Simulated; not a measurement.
# V_F (site 2) in K3LuF6 (P2_1/c), charge +1

Aim: the structure, spin and electronic states of V_F (site 2) in K3LuF6 (P2_1/c) with charge +1. The model is a cell of 60 host atoms with 1 F taken out.

Program: an electronic-structure code. Level of theory: plane-wave PAW DFT, PBEsol and r2SCAN; relaxation and single points of a defect supercell at fixed charge in a uniform background. Results are calculated unless marked as measured.

Most raw output is cut from this account.

## Step 1: Set-up

The cell holds 59 atoms: 18 K, 6 Lu and 35 F. Its edges and angles: a = 14.077 Å, b = 9.014 Å, c = 10.807 Å, α = 66.9°, β = 120.1°, γ = 106.3°. It derives from K3LuF6 (space group P2_1/c). Nearest the centre at fractional (0.348, 0.591, 0.222): Lu23 at 2.13 Å, K7 at 2.62 Å, K5 at 2.62 Å, K13 at 2.67 Å, F55 at 2.97 Å, F34 at 2.98 Å, F57 at 3.05 Å, F32 at 3.05 Å. The cell carries charge +1.

Known beforehand: the electronic dielectric constant, (2.05, 2.05, 2.03), and the static one, principal values (6.91, 7.70, 17.26), computed on the host (DFPT, PBEsol).

The cell's shortest repeat is 9.0 Å.

## Step 2: Relaxation, PBEsol

Each atom starts 0.05 Å or so off its site in a random direction. Forces are taken at one point at (¼, ¼, ¼). The cell holds 1 electron fewer than the neutral one, with a uniform background that keeps it neutral on the whole.

Contents of qp1.relax/input.yaml:

```yaml
crystal:
  lattice:
    - [12.48474563, 6.50322292, -0.01484715]
    - [-6.24237281, 6.50322292, 0.00742358]
    - [-6.10451558, 0.0, 8.91719034]
  atoms:
    - { symbol: K, position: [0.0, 0.5, 0.0] }
    - { symbol: K, position: [0.33333333, 0.16666667, 0.0] }
    - { symbol: K, position: [0.66666667, 0.83333333, 0.0] }
    - { symbol: K, position: [0.16666667, 0.83333333, 0.5] }
    - { symbol: K, position: [0.5, 0.5, 0.5] }
    - { symbol: K, position: [0.83333333, 0.16666667, 0.5] }
    - { symbol: K, position: [0.25926035, 0.79369452, 0.24338091] }
    - { symbol: K, position: [0.59259369, 0.46036118, 0.24338091] }
[... 48 atom lines left out ...]
    - { symbol: F, position: [0.71529002, 0.10603476, 0.04931838] }
    - { symbol: F, position: [0.28470998, 0.89396524, 0.95068162] }
    - { symbol: F, position: [0.61804331, 0.5606319, 0.95068162] }
    - { symbol: F, position: [0.95137665, 0.22729857, 0.95068162] }
  supercell: [1, 1, 1]
  defects: [{ vacancy: 43 }]
total_charge: 1
basis:
  ecutwfc: 420
  xc_grid: 2
hamiltonian:
  xc: pbesol
kpoints:
  mp_grid: { grid: [1, 1, 1], shift: [0.25, 0.25, 0.25] }
scf:
  occupations: { method: fixed }
  max_iter: 80
output:
  forces: true
  charged_corrections:
    epsilon: [2.05, 2.05, 2.03]
    static_epsilon: [[8.0, 0.0, -3.17], [0.0, 7.7, 0.0], [-3.17, 0.0, 16.17]]
relax:
  f_tol: 0.02
  max_steps: 80
  random_displacement: { amplitude: 0.05, seed: 4717 }
checkpoint:
  write: "../qp1.relax.run"
  compress: false
  write_wavefunctions: true
  write_every: 100000
```

The run is started by

```console
> dft run input.yaml --threads 4 --pin off --max-ram 7536MiB --backend cpu --events-out ev --progress --plain --runs-dir out
```

Wall time 3.1 min (4 threads of Arm Neoverse V1, shared host); peak memory 2.3 GiB.

Relaxation path:

| step | energy less that of the first step (eV) | largest force component (eV/Å) |
| --- | --- | --- |
| 1 | 0.0000 | 2.9512 |
| 2 | -1.0998 | 0.5127 |
| 3 | -1.3358 | 0.1752 |
| 4 | -1.4065 | 0.0661 |
| 5 | -1.4261 | 0.0187 |
| 6 | -1.4261 | 0.0187 |
| 7 | -1.4280 | 0.0244 |
| 8 | -1.4293 | 0.0125 |
| 9 | -1.4293 | 0.0124 |

The atoms that moved most (Å, from the sites as typed, ahead of the random displacement):

| atom | dx | dy | dz | length |
| --- | --- | --- | --- | --- |
| F55 | -0.369 | -0.072 | 0.447 | 0.584 |
| F57 | -0.038 | -0.235 | 0.459 | 0.518 |
| K17 | 0.129 | 0.206 | -0.222 | 0.329 |
| K11 | 0.133 | 0.068 | -0.254 | 0.294 |
| F51 | 0.028 | 0.076 | -0.239 | 0.252 |
| F28 | 0.055 | 0.136 | 0.192 | 0.241 |
| F29 | 0.117 | -0.010 | -0.192 | 0.225 |
| K13 | -0.038 | -0.209 | 0.012 | 0.213 |

The largest force component ends at 0.0124 eV/Å, within the tolerance of 0.02 eV/Å. The energy fell by 1.43 eV, counted from the randomly displaced start.

The atoms nearest to the centre after the run:

| atom | distance (Å) |
| --- | --- |
| Lu23 | 2.341 |
| F55 | 2.471 |
| F57 | 2.589 |
| K5 | 2.735 |
| K7 | 2.832 |
| K13 | 2.857 |
| F32 | 2.880 |
| F34 | 2.921 |

## Step 3: Levels and charges at this geometry

The relaxed structure is kept and the sampling changed to a 2×2×2 shifted mesh. This run also reports how far each state near the gap is spread.

The sampling is now a 2×2×2 shifted mesh.

Contents of qp1.point/input.yaml:

```yaml
crystal:
  checkpoint: "../qp1.relax.run"
  host: checkpoint
total_charge: 1
basis:
  ecutwfc: 420
  xc_grid: 2
hamiltonian:
  xc: pbesol
kpoints:
  mp_grid: { grid: [2, 2, 2], shift: [0.5, 0.5, 0.5] }
scf:
  occupations: { method: fermi_dirac, width: 0.01 }
  max_iter: 80
output:
  forces: true
  eigenvalues: true
  charged_corrections:
    epsilon: [2.05, 2.05, 2.03]
    static_epsilon: [[8.0, 0.0, -3.17], [0.0, 7.7, 0.0], [-3.17, 0.0, 16.17]]
    defect_position: [0.348102, 0.591137, 0.221663]
  eigenstates: { localisation: true }
  populations: true
  band_densities: [{ bands: [v1, v1] }, { bands: [c1, c1] }]
  write_density: true
  write_potential: true
  volumetric_format: npy
checkpoint:
  read: "../qp1.relax.run"
  write: "../qp1.point.run"
  compress: false
  write_wavefunctions: false
  write_every: 100000
```

Wall time 1.9 min (4 threads); peak memory 5.8 GiB; 7.4 min of CPU time.

Under PBEsol at a 2×2×2 shifted mesh the largest force component on this structure is 0.01 eV/Å.

States next to the filling edge at the first k-point, on the run's own zero (eigenstates.tsv). The participation number counts the atoms that a state is spread over, of 59; bands count from 0.

| spin | band | energy (eV) | occupation | participation | largest share on | share |
| --- | --- | --- | --- | --- | --- | --- |
| both | 272 | 2.479 | 2.00 | 3.4 | Lu22 | 0.49 |
| both | 273 | 2.486 | 2.00 | 2.7 | Lu24 | 0.60 |
| both | 274 | 2.503 | 2.00 | 3.4 | Lu24 | 0.49 |
| both | 275 | 2.511 | 2.00 | 3.2 | Lu21 | 0.50 |
| both | 276 | 2.527 | 2.00 | 1.8 | Lu21 | 0.73 |
| both | 277 | 2.551 | 2.00 | 1.8 | Lu21 | 0.73 |
| both | 278 | 8.060 | 0.00 | 20.2 | Lu23 | 0.10 |
| both | 279 | 8.780 | 0.00 | 45.2 | F27 | 0.03 |
| both | 280 | 9.171 | 0.00 | 26.1 | Lu23 | 0.09 |
| both | 281 | 9.680 | 0.00 | 18.5 | Lu23 | 0.12 |
| both | 282 | 9.835 | 0.00 | 36.2 | Lu23 | 0.08 |

Under PBEsol at the first k-point of a 2×2×2 shifted mesh, the highest filled state is spread over 2 of 59 atoms, and the lowest empty one, 5.51 eV above it, is spread over 20 of 59 atoms.

Valence electrons by atom (Löwdin), nearest atoms first, with the excess over far atoms of the same element, which can also hold differences between inequivalent host sites (the log counts sites from 0):

| atom | distance from the centre (Å) | electrons | excess |
| --- | --- | --- | --- |
| Lu23 | 2.34 | 23.742 | -0.059 |
| F55 | 2.47 | 7.550 | -0.032 |
| F57 | 2.59 | 7.542 | -0.039 |
| K5 | 2.73 | 8.127 | -0.004 |
| K7 | 2.83 | 8.124 | -0.006 |
| K13 | 2.86 | 8.126 | -0.005 |
| F32 | 2.88 | 7.560 | -0.022 |
| F34 | 2.92 | 7.563 | -0.019 |

Smooth density of the highest filled band in the bc plane at fractional x = 0.348, through the centre, with atoms of K and Lu and F within 0.45 Å of it.

Values in units of 1e-4 Å⁻³, 13 rows by 16 columns, each cell a mean:
```
 0.0  0.0  0.0  0.1  0.0  0.0  0.0  0.0  0.0  0.0  0.0  0.0  0.0  0.0  0.0  0.0
 0.0  0.0  0.0  0.0  0.0  0.0  0.0  0.0  0.0  0.0  0.0  0.0  0.0  0.0  0.0  0.0
 0.0  0.0  0.0  0.0  0.0  0.0  0.0  0.0  0.0  0.0  0.1  0.0  0.1  0.0  0.0  0.0
 0.0  0.0  0.0  0.0  0.0  0.0  0.0  0.0  0.0  0.0 -0.2  0.1  0.0  0.0  0.0  0.0
 0.0  0.0  0.0  0.0  0.0  0.0  0.0  0.0  0.0  0.0  0.0  0.0  0.0  0.0  0.0  0.0
 0.1  0.0  0.0  0.0  0.2  3.2  2.9  0.1  0.0  0.0 -0.2 -0.3  0.0  0.0  0.1  0.2
 4.5  0.1  0.0  0.0  0.1  3.9  7.8  0.6  0.0  0.0  0.1  0.3  0.0  0.0  0.3  5.4
 9.1  0.8  0.1  0.0  0.0  0.0  0.1  0.1  0.0  0.0  0.1  0.0  0.0  0.0  0.2  3.9
 0.2  0.2  0.0  0.0  0.0  0.0  0.0  0.0  0.0  0.0  0.0  0.0  0.0  0.0  0.0  0.1
 0.0  0.0  0.0  0.0  0.0  0.0  0.0  0.0  0.0  0.0  0.4  0.1  0.0  0.0  0.0  0.0
 0.1  0.0  0.0  0.0  0.0  0.0  0.0  0.0  0.0  0.0  0.0  0.0  0.0  0.0  0.0  0.1
 0.1  0.0  0.0  0.0  0.0  0.0  0.0  0.0  0.0  0.0  0.0  0.0  0.0  0.0  0.0  0.0
 0.0  0.0  0.1  0.0  0.0  0.0  0.0  0.0  0.0  0.0  0.0  0.0  0.0  0.0  0.0  0.0
```
Columns run along b (9.0 Å), rows up along c (10.8 Å). Atoms in or near the plane, at fractional coordinates: K at (0.17, 0.00), Lu at (0.67, 0.98), F at (0.75, 0.77), F at (0.98, 0.45), F at (0.36, 0.52), F at (0.44, 0.10).

Smooth density of the lowest empty band in the bc plane at fractional x = 0.348, through the centre, with atoms of K and Lu and F within 0.45 Å of it.

Values in Å⁻³, 13 rows by 16 columns, each cell a mean:
```
0.004 0.002 0.001 0.003 0.001 0.003 0.005 0.007 0.007 0.007 0.015 0.017 0.003 0.003 0.003 0.004
0.004 0.003 0.002 0.001 0.001 0.002 0.003 0.006 0.008 0.010 0.009 0.008 0.005 0.005 0.006 0.006
0.003 0.002 0.002 0.001 0.001 0.001 0.001 0.002 0.003 0.004 0.001 0.019 0.019 0.001 0.004 0.004
0.001 0.001 0.001 0.001 0.001 0.001 0.001 0.000 0.001 0.001 0.001 0.002 0.004 0.003 0.002 0.001
0.000 0.001 0.000 0.001 0.001 0.001 0.001 0.001 0.001 0.000 0.001 0.002 0.002 0.002 0.002 0.001
0.001 0.001 0.001 0.001 0.001 0.003 0.003 0.001 0.002 0.002 0.002 0.002 0.002 0.001 0.001 0.001
0.002 0.001 0.001 0.001 0.001 0.004 0.011 0.001 0.003 0.004 0.003 0.002 0.002 0.001 0.000 0.004
0.003 0.000 0.001 0.001 0.002 0.003 0.004 0.007 0.009 0.010 0.008 0.005 0.002 0.001 0.001 0.002
0.001 0.001 0.001 0.001 0.001 0.005 0.013 0.020 0.024 0.024 0.020 0.013 0.004 0.001 0.001 0.001
0.001 0.001 0.002 0.001 0.001 0.003 0.013 0.027 0.039 0.042 0.037 0.026 0.012 0.003 0.001 0.001
0.001 0.001 0.001 0.002 0.001 0.001 0.004 0.015 0.040 0.060 0.058 0.039 0.019 0.007 0.002 0.001
0.001 0.000 0.001 0.001 0.002 0.001 0.006 0.019 0.012 0.043 0.063 0.045 0.015 0.003 0.001 0.001
0.002 0.001 0.004 0.003 0.001 0.003 0.003 0.004 0.001 0.005 0.019 0.014 0.004 0.001 0.001 0.002
```
Columns run along b (9.0 Å), rows up along c (10.8 Å). Atoms in or near the plane, at fractional coordinates: K at (0.17, 0.00), Lu at (0.67, 0.98), F at (0.75, 0.77), F at (0.98, 0.45), F at (0.36, 0.52), F at (0.44, 0.10).

Valence density in the bc plane at fractional x = 0.348, through the centre, with atoms of K and Lu and F within 0.45 Å of it. It is the smooth field of the valence electrons, not physical close to the nuclei.

Values in e/Å³, 13 rows by 16 columns, each cell a mean:
```
 0  0  2  2  1  0  0  0  0  1 10 13  2  0  0  0
 0  0  0  0  0  0  0  0  0  0  0  1  1  0  0  0
 0  0  0  0  0  0  0  0  0  0  0  4  5  1  0  0
 1  1  0  0  0  0  0  0  1  1  0  1  2  1  0  0
 1  1  1  0  0  0  0  0  1  1  0  0  0  0  0  0
 0  0  0  0  1  4  3  0  0  0  0  0  0  0  0  0
 4  0  0  0  0  3  4  1  0  0  0  0  0  0  1  5
 4  1  0  0  0  0  0  0  0  0  0  0  0  0  0  2
 0  0  0  0  0  0  0  0  0  0  0  0  0  0  0  0
 0  0  0  0  0  0  0  0  0  0  0  0  0  0  0  0
 0  0  0  0  0  0  0  0  0  0  0  0  0  0  0  0
 0  0  1  0  0  0  3  3  0  0  0  0  0  0  0  0
 0  1  3  3  1  0  1  2  1  2 12  7  1  1  1  0
```
Columns run along b (9.0 Å), rows up along c (10.8 Å). Atoms in or near the plane, at fractional coordinates: K at (0.17, 0.00), Lu at (0.67, 0.98), F at (0.75, 0.77), F at (0.98, 0.45), F at (0.36, 0.52), F at (0.44, 0.10).

## Step 4: Single point, r2SCAN

r2SCAN on the same structure is run to see how far the result rests on the functional, though not on the errors that semilocal functionals share; the sampling changes too, to one point at (¼, ¼, ¼), so differences hold both changes. This run also reports how far each state near the gap is spread.

The sampling is now one point at (¼, ¼, ¼).

qp1.r2scan/input.yaml, as its differences from qp1.point/input.yaml of step 3:

```diff
@@ -5,8 +5,8 @@
 basis:
-  ecutwfc: 420
+  ecutwfc: 500
   xc_grid: 2
 hamiltonian:
-  xc: pbesol
+  xc: r2scan
 kpoints:
-  mp_grid: { grid: [2, 2, 2], shift: [0.5, 0.5, 0.5] }
+  mp_grid: { grid: [1, 1, 1], shift: [0.25, 0.25, 0.25] }
 scf:
@@ -28,4 +28,3 @@
 checkpoint:
-  read: "../qp1.relax.run"
-  write: "../qp1.point.run"
+  write: "../qp1.r2scan.run"
   compress: false
```

Run time: 65 s. Hardware: 4 threads; peak memory 2.8 GiB.

Under r2SCAN at one point at (¼, ¼, ¼) the largest force component on this structure is 0.07 eV/Å.

Under r2SCAN at one point at (¼, ¼, ¼), the highest filled state is spread over 2 of 59 atoms, and the lowest empty one, 5.85 eV above it, is spread over 17 of 59 atoms.

Smooth density of the highest filled band in the bc plane at fractional x = 0.348, through the centre, with atoms of K and Lu and F within 0.45 Å of it.

Ten steps, logarithmic in the rise over the least value, from '0' (-1.28 × 1e-4 Å⁻³) to '9' (8.24 × 1e-4 Å⁻³), each cell a mean:
```
5555555555555555555555555
5555555555555555555555555
5555555555555555555555555
5555555555555555555555555
5555555555555555555555555
5555555555555555665555555
5555555555555555555555555
5555555555555555555555555
5555555555555555555555555
5555555555555555665555555
5555555678655555405555555
5555555689865556766555566
8655555566665555045555568
8655555555555555655555667
6655555555555555555555566
5555555555555555555555555
5555555555555555655555555
5555555555555555665555555
5555555555555555555555555
5555555555555555555555555
5555555555555555555555555
5555555555555555555555555
5555555555555555555555555
5555555555555555555555555
```
Columns run along b (9.0 Å), rows up along c (10.8 Å). Atoms in or near the plane, at fractional coordinates: K at (0.17, 0.00), Lu at (0.67, 0.98), F at (0.75, 0.77), F at (0.98, 0.45), F at (0.36, 0.52), F at (0.44, 0.10).

From the caveats of place-levels on the PBEsol run of this state at a 2×2×2 shifted mesh, each cut to its opening words:

- charge +1: it parts from the run at its places by a charge that spreads by about 1.9 Å along one vector (1.5 Å or more is wide), by its potential at epsilon [2.05, 2.05, [...]
- charge +1: its displacements don't fall off away from the defect: farther atoms stand 0.094 Å off the host's places

## Step 5: Summary of results

```json
{
  "charge": "+1",
  "total moment": "none, the run has no spin polarisation",
  "energy gained in the first finished relaxation of this state as set up": "1.43 eV, from the randomly displaced start",
  "largest displacement from the ideal sites (PBEsol)": "0.58 Å",
  "atoms nearest to the centre (PBEsol)": "Lu 2.34, F 2.47, F 2.59, K 2.73, K 2.83, K 2.86, F 2.88 Å",
  "highest filled state at the first k-point (PBEsol, 2×2×2 shifted mesh)": "spread over 2 of 59 atoms",
  "lowest empty state at the first k-point (PBEsol, 2×2×2 shifted mesh)": "5.51 eV above it, spread over 20 of 59 atoms",
  "highest filled state at the first k-point (r2SCAN, one point at (¼, ¼, ¼))": "spread over 2 of 59 atoms",
  "lowest empty state at the first k-point (r2SCAN, one point at (¼, ¼, ¼))": "5.85 eV above it, spread over 17 of 59 atoms"
}
```

**Reading.** At charge +1 the cell relaxes by 1.43 eV from its start (a figure that depends in part on that start) in its first finished relaxation; after the last one (PBEsol) atoms stand up to 0.58 Å from the ideal sites; at the first k-point (PBEsol, 2×2×2 shifted mesh) the highest filled state is spread over 2 of 59 atoms and the lowest empty one lies 5.51 eV above it. place-levels (PBEsol) holds charge +1 at 0 μB, and puts (+1/0) at 4.68 eV above the valence top, with a gap of 5.65 eV. The energy fell by 1.429 eV from the randomly displaced start; against the sites as typed, F55 ends farthest off, by 0.58 Å. Against a neutral run at the same places, place-levels reads the difference in charge as wide (1.89 Å where it is widest against the cell, wide from 1.54 Å); the carrier so read can be that of either run. Limits (PBEsol results): PBEsol makes the gap too small and tends to spread out bound carriers; spin–orbit coupling, which can matter with heavy atoms, is left out.

[Logs are printed without paths, hosts, clocks, repeated set-up lines and the standing remarks that a program may print on its own settings, such as how far it seeks lower states.]

[Hosts, paths, dates, database ids (printed as entryN), source tags and the programs' standing remarks are cut or masked in the printed files.]

[A defect's name tells the site on which it was built; relaxed atoms can leave that site.]

[For some hosts the program warned that the k-mesh of the response run may be too coarse for force constants and the static dielectric constant; such warnings are not shown here.]
